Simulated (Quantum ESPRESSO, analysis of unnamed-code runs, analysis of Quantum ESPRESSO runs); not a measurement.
# Reproducing a measured charge-transition level: Ti on the Ga site in GaAs (Quantum ESPRESSO), part 3 of 4

Aim: the charge-transition level of the Ti on the Ga site in GaAs, to be set beside the measurement. Set-up: PBE, JTH 2.0 PBE, 32-site cell, PBE lattice, k: the single point 1/4 1/4 1/4 then 2x2x2 shifted, dielectric constants 10.9 and 12.9 (handbook). The model is a cell of 32 host atoms with 1 Ga taken out and 1 Ti put in. The level is the Fermi energy at which two charge states have equal formation energy, after a correction for the images of the charge. Other potentials or another program check that the number doesn't hang on one set of files.

Quantum ESPRESSO 7.5; PBE, JTH 2.0 PBE, 32-site cell, PBE lattice, k: the single point 1/4 1/4 1/4 then 2x2x2 shifted, dielectric constants 10.9 and 12.9 (handbook).

So far: The structure; Relaxation, charge +1; Single point, charge +1.

### Step 4. Relaxation, charge 0

Level of this step: Quantum ESPRESSO plane-wave DFT, PBE, JTH 2.0 PBE potentials; relaxation of all atoms of a defect supercell (Quantum ESPRESSO).

Contents of pw.in:

```
&CONTROL
  calculation = 'relax'
  prefix = 'pwscf'
  outdir = './tmp'
  pseudo_dir = './pseudo'
  tprnfor = .true.
  disk_io = 'low'
  nstep = 70
  forc_conv_thr = 0.00078
  etot_conv_thr = 0.0001
/
&SYSTEM
  ibrav = 0
  nat = 32
  ntyp = 3
  ecutwfc = 36
  ecutrho = 216
  nbnd = 228
  occupations = 'smearing'
  smearing = 'fd'
  degauss = 0.00073499
  nspin = 2
  starting_magnetization(1) = 0.0385
  starting_magnetization(2) = 0.0417
  starting_magnetization(3) = 0.0333
  tot_magnetization = 1
  nosym = .true.
/
&ELECTRONS
  conv_thr = 3d-08
  electron_maxstep = 100
  mixing_beta = 0.3
/
&IONS
  ion_dynamics = 'bfgs'
/
ATOMIC_SPECIES
Ga    69.7230 Ga.GGA_PBE-JTH.UPF
Ti    47.8670 Ti.GGA_PBE-JTH.UPF
As    74.9216 As.GGA_PBE-JTH.UPF
CELL_PARAMETERS angstrom
  -5.7429834146    5.7429834146   -5.7429834146
   5.7429834146    5.7429834146    5.7429834146
   5.7429834146   -5.7429834146   -5.7429834146
ATOMIC_POSITIONS crystal
Ga     0.0041757633    0.0057593585    0.0020233920
Ga     0.0009149931    0.2485723281    0.7451869861
[... 3 atom lines left out ...]
Ga     0.2453828242    0.2454610755    0.4943725992
Ti     0.2530074659    0.4982609595    0.2535675394
[... 1 atom line left out ...]
Ga     0.4944783741   -0.0015434766    0.4957413915
Ga     0.4966577115    0.2528059782    0.2498625689
Ga     0.4960841158    0.5004198081   -0.0043305035
Ga     0.5016217045    0.7461260532    0.7472481571
[... 3 atom lines left out ...]
Ga     0.7533730962    0.7495366765    0.4972857918
[... 2 atom lines left out ...]
As     0.0018341572    0.5024178732    0.2468324181
[... 2 atom lines left out ...]
As     0.2464227681    0.2440322964    0.2457178490
As     0.2537240193    0.4979391173    0.0020846346
[... 4 atom lines left out ...]
As     0.5059427755    0.7515954935    0.5027109628
[... 3 atom lines left out ...]
As     0.7456037335    0.7445330895    0.2484104939
K_POINTS crystal
1
0.25 0.25 0.25 1.0
```

Started as:

```sh
$ OMP_NUM_THREADS=1 mpirun -n 4 pw.x -in pw.in > pw.out
```

Log:

```text
[banner, memory and clock lines left out]
          URL

     file Ga.GGA_PBE-JTH.UPF: wavefunction(s)  0S 4P 0P 3D 0D renormalized
     file Ti.GGA_PBE-JTH.UPF: wavefunction(s)  4S 3P 0P 3D 0D renormalized
     file As.GGA_PBE-JTH.UPF: wavefunction(s)  4S 0S 0P 3D 0D renormalized

     one sub-group per band group will be used

     bravais-lattice index     =            0
     lattice parameter (alat)  =      18.7974  a.u.
     unit-cell volume          =    5112.9233 (a.u.)^3
     number of atoms/cell      =           32
     number of atomic types    =            3
     number of electrons       =       447.00 (up: 224.00, down: 223.00)
     number of Kohn-Sham states=          228
     kinetic-energy cutoff     =      36.0000  Ry
     charge density cutoff     =     216.0000  Ry
     scf convergence threshold =      3.0E-08
     mixing beta               =       0.3000
     number of iterations used =            8  plain     mixing
     energy convergence thresh.=      1.0E-04
     force convergence thresh. =      7.8E-04
     Exchange-correlation= SLA PW PBX PBC
                           (   1   4   3   4   0   0   0)
     nstep                     =           70

     celldm(1)=  18.797369  celldm(2)=   0.000000  celldm(3)=   0.000000
     celldm(4)=   0.000000  celldm(5)=   0.000000  celldm(6)=   0.000000

     crystal axes: (cart. coord. in units of alat)
               a(1) = (  -0.577350   0.577350  -0.577350 )
               a(2) = (   0.577350   0.577350   0.577350 )
               a(3) = (   0.577350  -0.577350  -0.577350 )

     reciprocal axes: (cart. coord. in units 2 pi/alat)
               b(1) = (  0.000000  0.866025 -0.866025 )
               b(2) = (  0.866025  0.866025 -0.000000 )
               b(3) = (  0.866025  0.000000 -0.866025 )

     PseudoPot. # 1 for Ga read from file:
     Ga.GGA_PBE-JTH.UPF
     Pseudo is Projector augmented-wave + core cor, Zval = 13.0
     Generated using ATOMPAW code
     Shape of augmentation charge: BESSEL
     Using radial grid of 1052 points,  6 beta functions with:
                l(1) =   0
                l(2) =   0
                l(3) =   1
                l(4) =   1
                l(5) =   2
                l(6) =   2
     Q(r) pseudized with 0 coefficients

     PseudoPot. # 2 for Ti read from file:
     Ti.GGA_PBE-JTH.UPF
     Pseudo is Projector augmented-wave + core cor, Zval = 12.0
     Generated using ATOMPAW code
     Shape of augmentation charge: BESSEL
     Using radial grid of 1024 points,  6 beta functions with:
                l(1) =   0
                l(2) =   0
                l(3) =   1
                l(4) =   1
                l(5) =   2
                l(6) =   2
     Q(r) pseudized with 0 coefficients

     PseudoPot. # 3 for As read from file:
     As.GGA_PBE-JTH.UPF
     Pseudo is Projector augmented-wave + core cor, Zval = 15.0
     Generated using ATOMPAW code
     Shape of augmentation charge: BESSEL
     Using radial grid of 1057 points,  6 beta functions with:
                l(1) =   0
                l(2) =   0
                l(3) =   1
                l(4) =   1
                l(5) =   2
                l(6) =   2
     Q(r) pseudized with 0 coefficients

     atomic species   valence    mass     pseudopotential
     Ga               13.00    69.72300     Ga( 1.00)
     Ti               12.00    47.86700     Ti( 1.00)
     As               15.00    74.92160     As( 1.00)

     Starting magnetic structure
     atomic species   magnetization
     Ga              0.038
     Ti              0.042
     As              0.033

     No symmetry found

   Cartesian axes

     site n.     atom                  positions (alat units)
         1        Ga     tau(   1) = (   0.0020825   0.0045678  -0.0002539  )
         2        Ga     tau(   2) = (   0.5732189  -0.2861923  -0.2872489  )
         3        Ga     tau(   3) = (   0.5800197  -0.0040694  -0.0012571  )
         4        Ga     tau(   4) = (   0.5805768   0.2888586   0.2925251  )
         5        Ga     tau(   5) = (   0.2931040  -0.2905348  -0.5788311  )
         6        Ga     tau(   6) = (   0.2854713  -0.0020373  -0.2853810  )
         7        Ti     tau(   7) = (   0.2879945   0.2873477  -0.0048001  )
         8        Ga     tau(   8) = (   0.2901482   0.5796033   0.2929201  )
         9        Ga     tau(   9) = (  -0.0001619  -0.0016203  -0.5725948  )
        10        Ga     tau(  10) = (   0.0034704   0.2884448  -0.2850461  )
        11        Ga     tau(  11) = (   0.0000030   0.5778320   0.0050034  )
        12        Ga     tau(  12) = (   0.5725886   0.2889636  -0.2902593  )
        13        Ga     tau(  13) = (  -0.2838474   0.2872789  -0.5772510  )
        14        Ga     tau(  14) = (  -0.2874973   0.5745322  -0.2846829  )
        15        Ga     tau(  15) = (   0.2915682   0.2883636  -0.5814490  )
        16        Ga     tau(  16) = (   0.2848931   0.5805973  -0.2893230  )
        17        As     tau(  17) = (   0.4358375  -0.4304043  -0.4362505  )
        18        As     tau(  18) = (   0.4327989  -0.1431347  -0.1394617  )
        19        As     tau(  19) = (   0.4315209   0.1486213   0.1465034  )
        20        As     tau(  20) = (   0.4334927   0.4299992   0.4370071  )
        21        As     tau(  21) = (   0.1422144  -0.1443333  -0.4375689  )
        22        As     tau(  22) = (   0.1404851   0.1412991  -0.1432454  )
        23        As     tau(  23) = (   0.1422012   0.4327693   0.1397941  )
        24        As     tau(  24) = (   0.7260377   0.1435368  -0.1467258  )
        25        As     tau(  25) = (  -0.1425321   0.1481377  -0.4302621  )
        26        As     tau(  26) = (  -0.1485944   0.4310832  -0.1424874  )
        27        As     tau(  27) = (   0.4332400   0.1399265  -0.4306133  )
        28        As     tau(  28) = (   0.4320680   0.4357997  -0.1484126  )
        29        As     tau(  29) = (  -0.4320329   0.4312224  -0.4284191  )
        30        As     tau(  30) = (   0.1421755   0.1488744  -0.7217821  )
        31        As     tau(  31) = (   0.1454541   0.4340419  -0.4378044  )
        32        As     tau(  32) = (   0.1428017   0.7169110  -0.1440380  )

     number of k points=     1  Fermi-Dirac smearing, width (Ry)=  0.0007
                       cart. coord. in units 2pi/alat
        k(    1) = (   0.4330127   0.4330127  -0.4330127), wk =   1.0000000

     Dense  grid:   273971 G-vectors     FFT dimensions: (  90,  90,  90)

     Smooth grid:   149477 G-vectors     FFT dimensions: (  72,  72,  72)

     Check: negative core charge=   -0.000005
     Generating pointlists ...
[...]
atom   8 (R=0.100)  charge= 10.9223  magn= -0.0006
     atom   9 (R=0.100)  charge= 10.9255  magn=  0.0059
     atom  10 (R=0.100)  charge= 10.9266  magn=  0.0059
     atom  11 (R=0.100)  charge= 10.9257  magn=  0.0060
     atom  12 (R=0.100)  charge= 10.9261  magn=  0.0059
     atom  13 (R=0.100)  charge= 10.9360  magn=  0.0015
     atom  14 (R=0.100)  charge= 10.9222  magn= -0.0006
     atom  15 (R=0.100)  charge= 10.9358  magn=  0.0015
     atom  16 (R=0.100)  charge= 10.9223  magn= -0.0006
[...]
atom  25 (R=0.100)  charge= 12.5467  magn=  0.0002
     atom  26 (R=0.100)  charge= 12.5449  magn=  0.0004
     atom  27 (R=0.100)  charge= 12.5465  magn=  0.0003
     atom  28 (R=0.100)  charge= 12.5732  magn= -0.0117
     atom  29 (R=0.100)  charge= 12.5465  magn=  0.0002
     atom  30 (R=0.100)  charge= 12.5462  magn=  0.0002
     atom  31 (R=0.100)  charge= 12.5464  magn=  0.0002
     atom  32 (R=0.100)  charge= 12.5470  magn=  0.0002

     End of self-consistent calculation

 ------ SPIN UP ------------

          k = 0.4330 0.4330-0.4330 ( 18720 PWs)   bands (ev):

   -48.8952 -27.0276 -27.0271 -27.0262 -27.0254 -27.0250 -27.0245 -27.0239
   -27.0237 -27.0232 -27.0231 -27.0228 -27.0226 -27.0225 -27.0224 -27.0222
   -27.0219 -27.0211 -27.0202 -27.0199 -27.0196 -27.0196 -27.0194 -27.0190
   -27.0189 -27.0186 -27.0182 -27.0171 -27.0165 -27.0161 -27.0156 -27.0156
   -27.0154 -27.0152 -27.0150 -27.0150 -27.0149 -27.0147 -27.0145 -27.0142
   -27.0139 -27.0133 -27.0129 -27.0129 -27.0126 -27.0125 -27.0123 -27.0120
   -27.0117 -27.0108 -27.0107 -27.0096 -27.0087 -27.0082 -27.0075 -27.0075
   -27.0071 -27.0070 -27.0068 -27.0065 -27.0064 -26.8350 -26.8343 -26.8337
   -26.8335 -26.8331 -26.8328 -26.8321 -26.8314 -26.7918 -26.7880 -26.7874
   -26.7862 -26.7855 -26.7843 -26.7837 -26.7825 -26.7821 -26.7817 -26.7810
   -26.7749 -25.3244 -25.1182 -25.1172  -6.8033  -6.8022  -6.8020  -6.7995
    -6.7990  -6.7985  -6.7982  -6.7972  -6.7968  -6.7892  -6.7888  -6.7847
    -6.7520  -6.7476  -6.7465  -6.7462  -6.7172  -6.7167  -6.7166  -6.7152
    -6.7133  -6.7126  -6.7109  -6.7104  -6.7008  -6.6982  -6.6979  -6.6975
    -6.6967  -6.6965  -6.6963  -6.6962  -6.6959  -6.6945  -6.6941  -6.6903
    -6.6860  -6.6857  -6.6856  -6.6853  -6.6840  -6.6807  -6.6804  -6.6750
[...]
8.7204   9.3432   9.3447   9.3454

 ------ SPIN DOWN ----------

          k = 0.4330 0.4330-0.4330 ( 18720 PWs)   bands (ev):

[...]
-3.7243  -3.7197  -3.5178  -2.4814  -2.4807  -2.4772  -2.4759  -2.4745
    -2.4737  -2.4726  -2.4715  -2.3933  -2.3884  -2.3859  -2.1465   1.9138
     1.9146   1.9163   1.9316   1.9336   1.9349   1.9362   1.9407   1.9703
     1.9960   1.9971   3.3196   3.9753   3.9784   3.9794   4.6451   4.9110
     4.9455   4.9525   4.9533   4.9579   4.9719   4.9725   4.9796   5.1766
     5.1972   5.1980   5.8054   6.0645   6.0770   6.1046   6.1111   6.1119
     6.1129   6.1300   6.1312   6.1336   6.3203   6.3295   6.3304   7.2222
     7.2232   7.2500   7.3597   7.3699   7.3964   7.3995   7.4002   9.0202
     9.3535   9.3745   9.3755   9.4966

     the spin up/dw Fermi energies are     8.6540    7.7656 ev

!    total energy              =  -10061.64314257 Ry
     total all-electron energy =    -10061.643143 Ry
     estimated scf accuracy    <          2.2E-10 Ry
     smearing contrib. (-TS)   =      -0.00001464 Ry
     internal energy E=F+TS    =  -10061.64312793 Ry

     The total energy is F=E-TS. E is the sum of the following terms:
     one-electron contribution =   -4680.78030803 Ry
     hartree contribution      =    1989.80779355 Ry
     xc contribution           =    -637.54095132 Ry
     ewald contribution        =   -3110.81015087 Ry
     one-center paw contrib.   =   -3622.31951125 Ry

     total magnetization       =     1.00 Bohr mag/cell
     absolute magnetization    =     1.25 Bohr mag/cell

     convergence has been achieved in  10 iterations

     Forces acting on atoms (cartesian axes, Ry/au):

     atom    1 type  1   force =     0.00019736   -0.00034574    0.00013861
     atom    2 type  1   force =     0.00004722   -0.00024441    0.00003564
     atom    3 type  1   force =     0.00023738    0.00023371    0.00005659
     atom    4 type  1   force =    -0.00000341   -0.00011097   -0.00013513
     atom    5 type  1   force =    -0.00006479   -0.00003591    0.00042146
     atom    6 type  1   force =     0.00042169    0.00000347    0.00008377
     atom    7 type  2   force =     0.00015276    0.00012041    0.00015529
     atom    8 type  1   force =    -0.00014747   -0.00001859   -0.00026190
     atom    9 type  1   force =     0.00002873   -0.00004385    0.00031793
     atom   10 type  1   force =    -0.00008849    0.00009749   -0.00013191
     atom   11 type  1   force =    -0.00012456   -0.00000239   -0.00015122
     atom   12 type  1   force =     0.00006198    0.00003665   -0.00016902
     atom   13 type  1   force =    -0.00011556    0.00023281   -0.00026498
     atom   14 type  1   force =    -0.00013139    0.00028219   -0.00004902
     atom   15 type  1   force =     0.00009060   -0.00005756   -0.00032022
     atom   16 type  1   force =    -0.00048060   -0.00034688    0.00028961
[...]
atom   25 type  3   force =    -0.00017188    0.00004647   -0.00013280
     atom   26 type  3   force =    -0.00058431   -0.00006768   -0.00011209
     atom   27 type  3   force =     0.00005385    0.00013165   -0.00003672
     atom   28 type  3   force =     0.00019148    0.00004633   -0.00014448
     atom   29 type  3   force =     0.00014637    0.00004205    0.00024211
     atom   30 type  3   force =     0.00000555    0.00005949    0.00002786
     atom   31 type  3   force =    -0.00002542    0.00002843   -0.00024473
     atom   32 type  3   force =     0.00004937    0.00003043   -0.00020513

     Total force =     0.001896     Total SCF correction =     0.000025
     Energy error            =      1.4E-05 Ry
     Gradient error          =      5.8E-04 Ry/Bohr

     bfgs converged in  16 scf cycles and  15 bfgs steps
     (criteria: energy <  1.0E-04 Ry, force <  7.8E-04 Ry/Bohr)

     End of BFGS Geometry Optimization

     Final energy             =  -10061.6431425704 Ry

     File ./tmp/pwscf.bfgs deleted, as requested
Begin final coordinates

ATOMIC_POSITIONS (crystal)
Ga              -0.0005778191       -0.0023105768       -0.0009901297
Ga              -0.0007166233        0.2496363986        0.7469475267
Ga              -0.0026279864        0.4997935844        0.4998700439
Ga              -0.0027455432        0.7506051839        0.2497130921
Ga               0.2501888288        0.0001168882        0.7502732648
Ga               0.2494928414        0.2488278933        0.4997762778
Ti               0.2495141243        0.4998888198        0.2496732513
Ga               0.2491660533        0.7503547381       -0.0010961243
Ga               0.5016196579        0.0025068182        0.5020538177
Ga               0.4998265115        0.2479591404        0.2495523819
Ga               0.4996018295        0.5000539005       -0.0026030115
Ga               0.5015334611        0.7521114816        0.7520242534
Ga               0.7489817230       -0.0000433977        0.2494030453
Ga               0.7485286880        0.2496277884       -0.0006017148
Ga               0.7492309410        0.4999090123        0.7492623668
Ga               0.7510244368        0.7512859553        0.5006973288
[...]
As               0.5001199424       -0.0010647374        0.2498110483
As               0.4994617336        0.2500285988       -0.0004672095
As               0.5002113312        0.4999185715        0.7483048948
As               0.5012015110        0.7525973721        0.5022241781
As               0.7508556416        0.0010347570        0.0016604365
As               0.7508547692        0.2521582015        0.7508106484
As               0.7482924467        0.5000559328        0.5003300284
As               0.7480054565        0.7509519131        0.2494235554
End final coordinates
```

The steps of the relaxation:

```
step  energy less that of the first step (eV)
   0                                   0.0000
   1                                  -0.1753
   2                                  -0.2946
   3                                  -0.3450
   4                                  -0.3488
   5                                  -0.3533
   6                                  -0.3583
   7                                  -0.3625
   8                                  -0.3644
   9                                  -0.3658
  10                                  -0.3674
  11                                  -0.3687
  12                                  -0.3693
  13                                  -0.3699
  14                                  -0.3704
  15                                  -0.3706
```

The atoms that moved most (Å):

```
atom      dx      dy      dz  length
 Ga1  -0.036  -0.056  -0.002   0.067
Ga10  -0.048  -0.008  -0.044   0.066
 Ga9   0.019   0.028  -0.054   0.064
As19   0.037  -0.051  -0.007   0.063
Ga12   0.062   0.006   0.007   0.063
As23   0.002   0.009   0.060   0.061
As31   0.001  -0.022   0.056   0.060
As25  -0.026  -0.042  -0.033   0.059
```

Final coordinates:

```
CELL_PARAMETERS angstrom
-5.74298 5.74298 -5.74298
5.74298 5.74298 5.74298
5.74298 -5.74298 -5.74298
ATOMIC_POSITIONS crystal
Ga 0.99942 0.99769 0.99901
Ga 0.99928 0.24964 0.74695
Ga 0.99737 0.49979 0.49987
Ga 0.99725 0.75061 0.24971
Ga 0.25019 0.00012 0.75027
Ga 0.24949 0.24883 0.49978
Ti 0.24951 0.49989 0.24967
Ga 0.24917 0.75035 0.99890
Ga 0.50162 0.00251 0.50205
Ga 0.49983 0.24796 0.24955
Ga 0.49960 0.50005 0.99740
Ga 0.50153 0.75211 0.75202
Ga 0.74898 0.99996 0.24940
Ga 0.74853 0.24963 0.99940
Ga 0.74923 0.49991 0.74926
Ga 0.75102 0.75129 0.50070
As 0.00047 0.00025 0.74965
As 0.99853 0.24886 0.49728
As 0.99801 0.50122 0.25067
As 0.99823 0.74799 0.99863
As 0.24945 0.99989 0.50039
As 0.24954 0.24728 0.24861
As 0.24928 0.49891 0.99698
As 0.24949 0.75019 0.74969
As 0.50012 0.99894 0.24981
As 0.49946 0.25003 0.99953
As 0.50021 0.49992 0.74830
As 0.50120 0.75260 0.50222
As 0.75086 0.00103 0.00166
As 0.75085 0.25216 0.75081
As 0.74829 0.50006 0.50033
As 0.74801 0.75095 0.24942
```

Neighbours of Ti7 at the end:

```
atom  distance (Å)
As22         2.509
As19         2.510
As23         2.510
As28         2.510
Ga14         4.069
 Ga6         4.070
 Ga8         4.071
Ga16         4.073
 Ga1         4.079
Ga10         4.079
 Ga3         4.080
Ga12         4.080
Ga11         4.080
 Ga9         4.082
 Ga2         4.083
 Ga4         4.085
```

This step gave:

```yaml
total_moment: 1.000 μB
integral_of_the_absolute_spin_density: 1.254 μB
```

From the first step to the last the energy fell by 0.371 eV, and the largest move was 0.07 Å (Ga1). Judged within 0.08 Å, the space group went from P1 to I-43m.

[end of part 3 of 4]

[Logs are printed without paths, hosts, clocks, repeated set-up lines and the standing remarks that a program may print on its own settings, such as how far it seeks lower states.]

[Hosts, paths, dates, database ids (printed as entryN), source tags and the programs' standing remarks are cut or masked in the printed files.]

[For some hosts the program warned that the k-mesh of the response run may be too coarse for force constants and the static dielectric constant; such warnings are not shown here.]
